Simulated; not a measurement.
**Magnetic state of EuSi2Ni2 from several starts**

Wanted: the moments of EuSi2Ni2 and the energy of each order that was tried.

Program: an electronic-structure code. Level of theory: LDA with U = 6 eV on Eu f; plane-wave spin-polarised DFT, collinear, default PAW files, self-consistent single point. Results are calculated unless marked as measured.

Report form: the programs' logs are mostly left out.

**1. The starting structure**

Symmetry: I4/mmm, No. 139, tetragonal system. Conventional cell: a = 4.011 Å, b = 4.011 Å, c = 9.725 Å, α = 90.00°, β = 90.00°, γ = 90.00°. Nearest to Eu lie 10 Si at 3.12 to 3.57 Å and 8 Ni at 3.15 Å. Si has 4 Ni at 2.30 Å and 1 Si at 2.59 Å and 5 Eu at 3.12 to 3.57 Å nearest. Ni has 4 Si at 2.30 Å and 4 Ni at 2.84 Å and 4 Eu at 3.15 Å nearest. Farther neighbours are not listed.

**2. Run 1 (ferro +++)**

The first start has every moment pointing the same way.

File input.yaml:

```yaml
crystal:
  lattice:
    - [-2.0057314757, 2.0057314757, 4.8622627072]
    - [2.0057314757, -2.0057314757, 4.8622627072]
    - [2.0057314757, 2.0057314757, -4.8622627072]
  atoms:
    - { symbol: Eu, position: [0.0, 0.0, 0.0], spin: 7.0 }
    - { symbol: Si, position: [0.63324581, 0.63324581, 0.0] }
    - { symbol: Si, position: [0.36675419, 0.36675419, 0.0] }
    - { symbol: Ni, position: [0.25, 0.75, 0.5], spin: 1.0 }
    - { symbol: Ni, position: [0.75, 0.25, 0.5], spin: 1.0 }
magnetization:
  spin_polarized: true
kpoints:
  mp_grid: { grid: [14, 14, 14] }
hamiltonian:
  xc: lda
  hubbard:
    sites: [{ species: Eu, l: f, u_eff: 6.0 }]
    projectors: ortho-atomic
scf:
  occupations: { method: fermi_dirac, width: 0.1 }
  lower_state_search: "off"
checkpoint:
  write: ground.run
  compress: false
  write_wavefunctions: false
  write_every: 100000
```

Launch:

```console
$ dft run input.yaml --threads 4 --pin off --max-ram 8192MiB --backend cpu --events-out ev --progress --plain --runs-dir out
```

The job ended after 57 s (4 threads of Arm Neoverse V1, shared host; peak memory 1.5 GiB).

Site moment by atom:

| atom | site moment (μB) |
| --- | --- |
| Eu1 | 6.83 |
| Si2 | 0.00 |
| Si3 | 0.00 |
| Ni4 | 0.03 |
| Ni5 | 0.03 |

The run ends ferromagnetic, with moments up to 6.83 μB; some typed moments fell under 0.15 μB.

**3. Run 2 (ferri ++−)**

Now an order with opposed moments, at the same cutoff and smearing.

input.yaml, as its differences from that of step 2:

```diff
@@ -10,3 +10,3 @@
     - { symbol: Ni, position: [0.25, 0.75, 0.5], spin: 1.0 }
-    - { symbol: Ni, position: [0.75, 0.25, 0.5], spin: 1.0 }
+    - { symbol: Ni, position: [0.75, 0.25, 0.5], spin: -1.0 }
 magnetization:
```

The job ended after 1.8 min (4 threads; peak memory 1.6 GiB).

Site moment by atom:

| atom | site moment (μB) |
| --- | --- |
| Eu1 | 6.83 |
| Si2 | 0.00 |
| Si3 | 0.00 |
| Ni4 | 0.03 |
| Ni5 | 0.03 |

The run ends ferromagnetic, with moments up to 6.83 μB; some typed moments fell under 0.15 μB.

**4. Run 3 (antiferro q=(0,1/2,0) +−+−−+)**

Wavevectors q are in fractions of the reciprocal vectors of the first cell as typed.

The cell is doubled to 10 atoms to hold this order.

input.yaml, the sections that differ from step 3:

```yaml
crystal:
  lattice:
    - [-2.0057314757, 2.0057314757, 4.8622627072]
    - [4.0114629514, -4.0114629514, 9.7245254144]
    - [2.0057314757, 2.0057314757, -4.8622627072]
  atoms:
    - { symbol: Eu, position: [0.0, 0.0, 0.0], spin: 7.0 }
    - { symbol: Eu, position: [0.0, 0.5, 0.0], spin: -7.0 }
    - { symbol: Si, position: [0.63324581, 0.316622905, 0.0] }
    - { symbol: Si, position: [0.63324581, 0.816622905, 0.0] }
    - { symbol: Si, position: [0.36675419, 0.183377095, 0.0] }
    - { symbol: Si, position: [0.36675419, 0.683377095, 0.0] }
    - { symbol: Ni, position: [0.25, 0.375, 0.5], spin: 1.0 }
    - { symbol: Ni, position: [0.25, 0.875, 0.5], spin: -1.0 }
    - { symbol: Ni, position: [0.75, 0.125, 0.5], spin: -1.0 }
    - { symbol: Ni, position: [0.75, 0.625, 0.5], spin: 1.0 }
kpoints:
  mp_grid: { grid: [14, 7, 14] }
# magnetization, hamiltonian, scf, checkpoint: as in step 3
```

Elapsed: 3.1 min, on 4 threads; peak memory 6.4 GiB.

Site moment by atom:

| atom | site moment (μB) |
| --- | --- |
| Eu1 | 6.82 |
| Eu2 | -6.82 |
| Si3 | 0.00 |
| Si4 | 0.00 |
| Si5 | 0.00 |
| Si6 | 0.00 |
| Ni7 | -0.01 |
| Ni8 | 0.01 |
| Ni9 | 0.01 |
| Ni10 | -0.01 |

The run ends antiferromagnetic, with moments up to 6.82 μB; some typed moments fell under 0.15 μB, 0.684 meV an atom above the first run in free energy.

**5. Start 4: antiferro q=(1/2,1/2,1/2) +−+−+−**

The density is converged from the given moments; the state reached depends on that start.

This order needs a doubled cell of 10 atoms.

This run holds the same structure in another cell (a 5.629 → 11.258 Å, b 11.258 → 9.725 Å, c 5.629 → 4.011 Å, α 138.3 → 90.0°, β 138.3 → 69.1°, γ 60.5 → 30.3°).

input.yaml, the sections that differ from step 4:

```yaml
crystal:
  lattice:
    - [-4.0114629514, 4.0114629514, 9.7245254144]
    - [0.0, 0.0, 9.7245254144]
    - [0.0, 4.0114629514, 0.0]
  atoms:
    - { symbol: Eu, position: [0.0, 0.0, 0.0], spin: 7.0 }
    - { symbol: Eu, position: [0.5, 0.0, 0.0], spin: -7.0 }
    - { symbol: Si, position: [0.0, 0.63324581, 0.0] }
    - { symbol: Si, position: [0.5, 0.63324581, 0.0] }
    - { symbol: Si, position: [0.0, 0.36675419, 0.0] }
    - { symbol: Si, position: [0.5, 0.36675419, 0.0] }
    - { symbol: Ni, position: [0.5, 0.75, 0.5], spin: 1.0 }
    - { symbol: Ni, position: [0.0, 0.75, 0.5], spin: -1.0 }
    - { symbol: Ni, position: [0.0, 0.25, 0.5], spin: 1.0 }
    - { symbol: Ni, position: [0.5, 0.25, 0.5], spin: -1.0 }
kpoints:
  mp_grid: { grid: [7, 14, 14] }
# magnetization, hamiltonian, scf, checkpoint: as in step 4
```

Wall time 2.2 min (4 threads); peak memory 2.8 GiB; 8.6 min of CPU time.

The run ends antiferromagnetic, with moments up to 6.83 μB; some typed moments fell under 0.15 μB, 0.599 meV an atom below the first run in free energy.

**6. Order 5, typed as antiferro q=(0,1/2,0) +−+−+−**

A self-consistent run from these starting moments shows which magnetic state they lead to.

The cell is doubled to 10 atoms to hold this order.

input.yaml, the sections that differ from step 5:

```yaml
crystal:
  lattice:
    - [-2.0057314757, 2.0057314757, 4.8622627072]
    - [4.0114629514, -4.0114629514, 9.7245254144]
    - [2.0057314757, 2.0057314757, -4.8622627072]
  atoms:
    - { symbol: Eu, position: [0.0, 0.0, 0.0], spin: 7.0 }
    - { symbol: Eu, position: [0.0, 0.5, 0.0], spin: -7.0 }
    - { symbol: Si, position: [0.63324581, 0.316622905, 0.0] }
    - { symbol: Si, position: [0.63324581, 0.816622905, 0.0] }
    - { symbol: Si, position: [0.36675419, 0.183377095, 0.0] }
    - { symbol: Si, position: [0.36675419, 0.683377095, 0.0] }
    - { symbol: Ni, position: [0.25, 0.375, 0.5], spin: 1.0 }
    - { symbol: Ni, position: [0.25, 0.875, 0.5], spin: -1.0 }
    - { symbol: Ni, position: [0.75, 0.125, 0.5], spin: 1.0 }
    - { symbol: Ni, position: [0.75, 0.625, 0.5], spin: -1.0 }
kpoints:
  mp_grid: { grid: [14, 7, 14] }
# magnetization, hamiltonian, scf, checkpoint: as in step 5
```

Wall time 5.1 min (4 threads); peak memory 6.2 GiB; 20 min of CPU time.

The run ends antiferromagnetic, with moments up to 6.82 μB; some typed moments fell under 0.15 μB, 0.684 meV an atom above the first run in free energy.

**7. Energies of the orders**

Lowest of the starts tried; no proof of the ground state; magnetic atoms are those with over 0.25 μB in the lowest state with moments; «order kept» is no where a typed moment turned over or fell under 0.15 μB. Ranking, by row:

| typed order | final state | order kept | energy over the lowest (meV an atom) | energy (meV a magnetic atom) | largest moment (μB) | net moment (μB a cell) | atoms |
| --- | --- | --- | --- | --- | --- | --- | --- |
| antiferro q=(1/2,1/2,1/2) +-+-+- | antiferromagnetic | no | 0 | 0 | 6.826 | 0 | 10 |
| ferro +++ | ferromagnetic | no | 0.599 | 2.996 | 6.832 | 7.133 | 5 |
| ferri ++- | ferromagnetic | no | 0.599 | 2.996 | 6.832 | 7.133 | 5 |
| antiferro q=(0,1/2,0) +-+-+- | antiferromagnetic | no | 1.283 | 6.414 | 6.821 | 0 | 10 |
| antiferro q=(0,1/2,0) +-+--+ | antiferromagnetic | no | 1.283 | 6.414 | 6.821 | 0 | 10 |

**8. What came out**

```
lowest state found                : antiferromagnetic (typed antiferro q=(1/2,1/2,1/2) +−+−+−)
largest site moment in that state : 6.83 μB
net moment a cell in that state   : 0 μB
next state                        : ferromagnetic, 3.00 meV a magnetic atom higher
```

In words: Of the runs that finished, the antiferromagnetic state from the start «antiferro q=(1/2,1/2,1/2) +−+−+−» lies lowest, with moments up to 6.83 μB, 3.0 meV a magnetic atom below the next, a ferromagnetic state. These are free energies at a smearing of 0.1 eV; extrapolated to zero width the step to the next state is 3.76 meV a magnetic atom.

**Limits.** Only free energies at a smearing of 0.1 eV are compared; with states at the Fermi level the differences shift at zero width. Only 3 distinct collinear end states were compared; further patterns, canted and longer-period orders are not in the ranking. The cell is a computed entry of a database, at its computed volume; whether it is the phase that this substance takes at low temperature was not checked, so the results belong to this structure alone. The program's own search for lower states was off in the run that this rests on. The 4f shell is half filled, so it carries no orbital moment to first order.

[Logs and program files are shortened in this print: banners, set-up blocks, solver, clock and traceback lines can be left out without a mark of their own.]

[Logs are printed without paths, hosts, clocks, repeated set-up lines and the standing remarks that a program may print on its own settings, such as how far it seeks lower states.]

[Hosts, paths, dates, database ids (printed as entryN), source tags and the programs' standing remarks are cut or masked in the printed files.]

[Where a cell is said to come from a database of computed structures, the database is the Materials Project.]
